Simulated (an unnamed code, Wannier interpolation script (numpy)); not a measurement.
# Strain and the Hall conductivities of Re, part 2 of 2

How sensitive is the Hall response of Re to the lattice?

unnamed code; PBE, plane waves, spinors with spin–orbit coupling; Wannier interpolation.

So far, spin Hall conductivity: step 4 (sums over the zone) -189; step 7 (Berry-phase sums) 130.

## (8) Self-consistent run, the unnamed code

Level of this step: PBE plane-wave DFT on spinors with spin-orbit coupling, PAW potentials (unnamed code).

The cell is changed (axial strain -0.040, counted from the unstrained cell), and the chain is run anew.

The cell differs from the one that the last finished run ended in (a 2.657 → 2.818 Å, b 2.657 → 2.818 Å, c 4.815 → 4.280 Å).

Contents of input.yaml:

```yaml
crystal:
  lattice:
    - [2.8177297, 0.0, 0.0]
    - [-1.40886485, 2.4402255, 0.0]
    - [0.0, 0.0, 4.279872]
  atoms:
    - { symbol: Re, position: [0.3333333333, 0.6666666667, 0.25] }
    - { symbol: Re, position: [0.6666666667, 0.3333333333, 0.75] }
kpoints:
  mp_grid: { grid: [9, 9, 5] }
  band_path:
    path:
      - [0.0, 0.0, 0.0]
      - [0.5000000001, -1.0e-10, 0.0]
      - [0.3333333334, 0.3333333331, 0.0]
      - [0.0, 0.0, 0.0]
      - [0.0, 0.0, 0.5]
      - [0.5000000001, -1.0e-10, 0.5]
    npoints: 15
scf:
  occupations: { method: fermi_dirac, width: 0.05 }
  n_extra_bands: 24
  max_iter: 120
hamiltonian:
  xc: pbe
magnetization:
  noncollinear: true
  spin_orbit: true
output:
  write_bands: true
  eigenvalues: true
checkpoint:
  write: ck
```

On the command line:

```sh
$ dft run input.yaml --threads 4 --pin off --max-ram 9216MiB --backend cpu --events-out ev --progress --plain --runs-dir out
```

Numbers of over 12 decimals in the logs are rounded to 6 here.

The log of the run:

```text
[...]
Crystal: 2 atoms, lattice volume = 29.428 Å³
Basis set: ecut = 420 eV, 579 PW (Γ)
Bands: 54, of which v1, the nominal top of the filled ones, is band 30 counted from 1 (29 counted from 0)
Symmetry: 24 space group operations + 24 with time reversal
[...]
k-points: 36 of 405
Projection manifold: j_resolved (fully-relativistic pseudo-atomic orbitals)
[...]
k-point 0: bands = [... 26 lower, 22.8437, 22.8437, 23.6782, 23.6782, 23.8133, 23.8133, 23.9960, 23.9960, ... 20 higher]
  k-point 1: bands = [... 26 lower, 22.8121, 22.8121, 23.1864, 23.1864, 23.9506, 23.9506, 24.5194, 24.5194, ... 20 higher]
  k-point 2: bands = [... 26 lower, 22.0935, 22.0935, 22.3134, 22.3134, 22.6043, 22.6043, 25.9618, 25.9618, ... 20 higher]
  k-point 35: bands = [... 26 lower, 21.8310, 21.8310, 23.9194, 23.9194, 24.8700, 24.8700, 27.1299, 27.1299, ... 20 higher]
[key lines of the parts left out:]
SCF converged after 7 iterations
Magnetization: |M| = 0.0000 μB,  M = (+0.0000, +0.0000, +0.0000) μB
Free energy (F): -21789.883809 eV
Fermi energy:    23.958164 eV
```

The job ended after 2.9 s (4 threads of Intel Xeon Platinum 8559C (Emerald Rapids), shared host; peak memory 0.51 GiB; 11 s of CPU time).

Numbers from this step:

- Fermi energy: 23.96 eV

The run, held to time reversal, converged; its Fermi energy lies at 23.96 eV on this program's zero.

## (9) Wannier functions

The Wannier step is made anew for this run.

Trial orbitals: Re 6s, Re 6p and Re 5d (36 spinor functions). The windows are counted from the Fermi energy of the run before: outer to 41.4 eV above it, frozen to 3.0 eV.

input.yaml, the sections that differ from step 8:

```yaml
kpoints:
  mp_grid: { grid: [9, 9, 5] }
checkpoint:
  read: ck
output:
  wannier:
    kmesh: [6, 6, 3]
    projections:
      - { species: Re, l: s, shell: 6 }
      - { species: Re, l: p, shell: 6 }
      - { species: Re, l: d, shell: 5 }
    seedname: w
    disentanglement: { window: [14.01, 65.39], frozen_window: [14.01, 26.96] }
# crystal, scf, hamiltonian, magnetization: as in step 8
```

The log of the run:

```text
[...]
Crystal: 2 atoms, lattice volume = 29.428 Å³
Basis set: ecut = 420 eV, 579 PW (Γ)
Bands: 54, of which v1, the nominal top of the filled ones, is band 30 counted from 1 (29 counted from 0)
Symmetry: 24 space group operations + 24 with time reversal
[...]
k-points: 36 of 405
Projection manifold: j_resolved (fully-relativistic pseudo-atomic orbitals)
[...]
k-point 0: bands = [... 26 lower, 22.8437, 22.8437, 23.6782, 23.6782, 23.8133, 23.8133, 23.9960, 23.9960, ... 20 higher]
  k-point 1: bands = [... 26 lower, 22.8121, 22.8121, 23.1864, 23.1864, 23.9506, 23.9506, 24.5194, 24.5194, ... 20 higher]
  k-point 2: bands = [... 26 lower, 22.0935, 22.0935, 22.3134, 22.3134, 22.6043, 22.6043, 25.9618, 25.9618, ... 20 higher]
  k-point 35: bands = [... 26 lower, 21.8310, 21.8310, 23.9194, 23.9194, 24.8700, 24.8700, 27.1299, 27.1299, ... 20 higher]
[key lines of the parts left out:]
SCF converged after 2 iterations
Magnetization: |M| = 0.0000 μB,  M = (+0.0000, +0.0000, +0.0000) μB
Free energy (F): -21789.883809 eV
Fermi energy:    23.958161 eV
```

The job ended after 7.2 s (4 threads; peak memory 0.65 GiB; 16 s of CPU time).

The run wrote the overlaps, projections and energies for the next step.

## (10) Sums over the zone

The script again builds its own model from the overlaps and sums it.

Contents of berry.in:

```
seed = w
model = projections
fermi_energy = 23.95816
temperature = 100
threads = 4
electrons = 14
meshes = 30 30 15  60 60 30  90 90 45
reduce_mesh = true
outer_window = 14.01 63.78
frozen_window = 14.01 26.96
subspace_iterations = 15
spread_steps = 150
start = atomic
l_leaves_out = 3 4  # p shells of the metals
broadening = 0.1
bands_file = bands.tsv
path = 0 0 0  0.5 -1e-10 0  0.33333333 0.33333333 0  0 0 0  0 0 0.5  0.5 -1e-10 0.5
check_window = 1.5
```

On the command line:

```sh
$ python berry.py berry.in
```

The log of the run:

```text
Wannier interpolation of Berry-phase quantities

 bands 84, functions 36, k-points 108 (6 6 3), neighbours 8
 states in the outer window: 62 to 66; frozen: 14 to 20
 subspace: Omega_I = 33.6919 A^2 after 15 iterations; least singular value of the projections 5.12e-02; spread descent 150 steps; share on the trial orbitals 0.9875
 total spread 43.6908 A^2
   n      centre (A)                     spread (A^2)
   1   -0.2108    2.1548    1.1216     1.2161
   2    0.2043    2.1478    1.1186     1.2056
   3    1.2000    0.2851    3.2603     1.2165
   4    1.6178    0.2840    3.2585     1.2149
   5    0.0041    1.8566    0.4680     1.2955
   6    0.0332    1.8509    0.4826     1.2855
[...]
sums are averaged over 48 operations of the point group (24 with time reversal)
 Fermi level of the model for 14 electrons at 100 K: 23.9741 eV (+16 meV from the typed one)

 bands on the path within 1.5 eV of the Fermi level: miss against the run's own, r.m.s. 20.0 meV, largest 155 meV (1019 levels)
 model ready after 29 s

 anomalous Hall conductivity at the Fermi level (S/cm)
   mesh            T = 0: yz          zx          xy    |  T: yz          zx          xy       seconds   points summed
   30   30   15          0.0         0.0         0.0  |         0.0         0.0         0.0      10.5     13500
   60   60   30          0.0         0.0         0.0  |         0.0         0.0         0.0       6.5      9072
   90   90   45          0.0         0.0         0.0  |         0.0         0.0         0.0      20.3     23328
 mesh 30 30 15: spin Hall z:xy x:yz y:zx    -210.3    -550.7    -533.2; orbital    4479.2    4695.3    3593.4; Nernst   0.000   0.000   0.000
 mesh 60 60 30: spin Hall z:xy x:yz y:zx    -209.6    -489.9    -541.4; orbital    4505.1    4758.0    3534.7; Nernst   0.000   0.000   0.000
 mesh 90 90 45: spin Hall z:xy x:yz y:zx    -202.3    -502.9    -550.8; orbital    4512.3    4733.4    3511.7; Nernst   0.000   0.000   0.000
 largest part removed by the averaging on the shifted mesh 30 30 15 (noise of model and mesh): ahc 8, shc 54, ohc 127

 at the Fermi level, T = 100 K: states below 14.000, density of states 2.105 /eV a cell
[...]
plasma energies xx yy zz (eV):    6.198    6.198    6.472
[...]
spin Hall conductivity ((hbar/e) S/cm); rows current, columns field
   x         0.0        0.0        0.0
             0.0        0.0     -502.9
             0.0      550.8        0.0
   y         0.0        0.0      502.9
             0.0        0.0        0.0
          -550.8        0.0        0.0
   z         0.0     -202.3        0.0
           202.3        0.0        0.0
             0.0        0.0        0.0
 orbital (atom-centred) Hall conductivity ((hbar/e) S/cm); rows current, columns field
   x         0.0        0.0        0.0
             0.0        0.0     4733.4
             0.0    -3511.7        0.0
   y         0.0        0.0    -4733.4
             0.0        0.0        0.0
          3511.7        0.0        0.0
   z         0.0     4512.3        0.0
         -4512.3        0.0        0.0
             0.0        0.0        0.0
[...]
done after 66 s
```

Run time: 66 s. Hardware: 4 threads; peak memory 0.51 GiB.

The model follows the run's bands within 1.5 eV of the Fermi energy to 20 meV r.m.s. and 155 meV at worst, inside the 50 and 400 meV that were set as limits.

On the meshes from coarse to fine the spin Hall component z:xy at 100 K reads -210, -210 and -202 (hbar/e) S/cm. The last step changes it by about 4 %.

## (11) The runs together

```csv
run,spin Hall conductivity ((hbar/e) S/cm),"miss along the path near the Fermi energy, r.m.s. (eV)",core-minutes
unstrained,-189,0.0193,5.0
axial strain +0.080,130,0.00877,6.2
axial strain -0.040,-202,0.0200,5.1
```

The runs together, line x:yz. Table of spin Hall conductivity, x:yz by shift of the Fermi energy, zero at the neutral filling; values in (hbar/e) S/cm:

```csv
shift of the Fermi energy (eV),unstrained,axial strain +0.080,axial strain -0.040
-1.50,-1670,-1317,-1579
-1.40,-1730,-1297,-1546
-1.35,-1638,-1307,-1409
-1.25,-1297,-1217,-1084
-1.20,-1205,-1160,-921
-1.10,-1036,-994,-647
-1.00,-779,-777,-299
-0.95,-846,-779,-231
-0.85,-1002,-695,-218
-0.75,-914,-712,3.6
-0.70,-864,-693,112
-0.60,-733,-708,-138
-0.55,-658,-715,-223
-0.45,-583,-712,-286
-0.35,-467,-779,-305
-0.30,-513,-853,-408
-0.20,-616,-999,-680
-0.10,-649,-1030,-406
-0.05,-543,-1068,-458
0.00,-460,-1116,-503
0.05,-421,-1122,-519
0.10,-314,-1193,-545
0.20,-120,-1216,-425
0.30,-189,-1288,-163
0.35,-236,-1206,-128
0.45,-339,-920,-289
0.55,-385,-815,-382
0.60,-425,-778,-383
0.70,-419,-665,-369
0.75,-448,-638,-341
0.85,-448,-686,-316
0.95,-469,-780,-275
1.00,-459,-781,-243
1.10,-440,-794,-165
1.20,-403,-714,-115
1.25,-387,-731,-111
1.35,-371,-709,-128
1.40,-348,-682,-112
1.50,-336,-649,-109
```

The three components z:xy, x:yz and y:zx, in (ħ/e) S/cm:

```csv
run,z:xy,x:yz,y:zx
unstrained,-189,-460,-567
axial strain +0.080,130,-1116,-496
axial strain -0.040,-202,-503,-551
```

## (12) What came out

* spin Hall conductivity z:xy, unstrained: -189 (hbar/e) S/cm
* spin Hall conductivity z:xy, axial strain +0.080: 130 (hbar/e) S/cm, in doubt
* spin Hall conductivity z:xy, axial strain -0.040: -202 (hbar/e) S/cm

What this shows: The component that moves most, x:yz, spans -1116 to -460 (ħ/e) S/cm over the 3 runs whose values stand, and z:xy spans -202 to 130. Atoms moved with the cell and were not relaxed. In doubt for axial strain +0.080: the spin Hall value (on the coarsest mesh the averaging over the point group removed a part that isn't small against it). The key l_leaves_out is set in some of the runs alone, so the orbital Hall values in their logs rest on different operators. Some of the Wannier steps also ran the program's own minimisation, which adds to their cost and isn't used in the sums. Axial strain changes the main axis by the stated share at fixed volume. Only the intrinsic part is computed; wherever there are carriers, scattering adds side-jump and skew parts of either sign.

[Logs and program files are shortened in this print: banners, set-up blocks, solver, clock and traceback lines can be left out without a mark of their own.]

[Logs are printed without paths, hosts, clocks, repeated set-up lines and the standing remarks that a program may print on its own settings, such as how far it seeks lower states.]

[Hosts, paths, dates, database ids (printed as entryN), source tags and the programs' standing remarks are cut or masked in the printed files.]

[Where a cell is said to come from a database of computed structures, the database is the Materials Project.]

[Lattice constants of own cells that a recipe calls measured were typed without a cited source.]
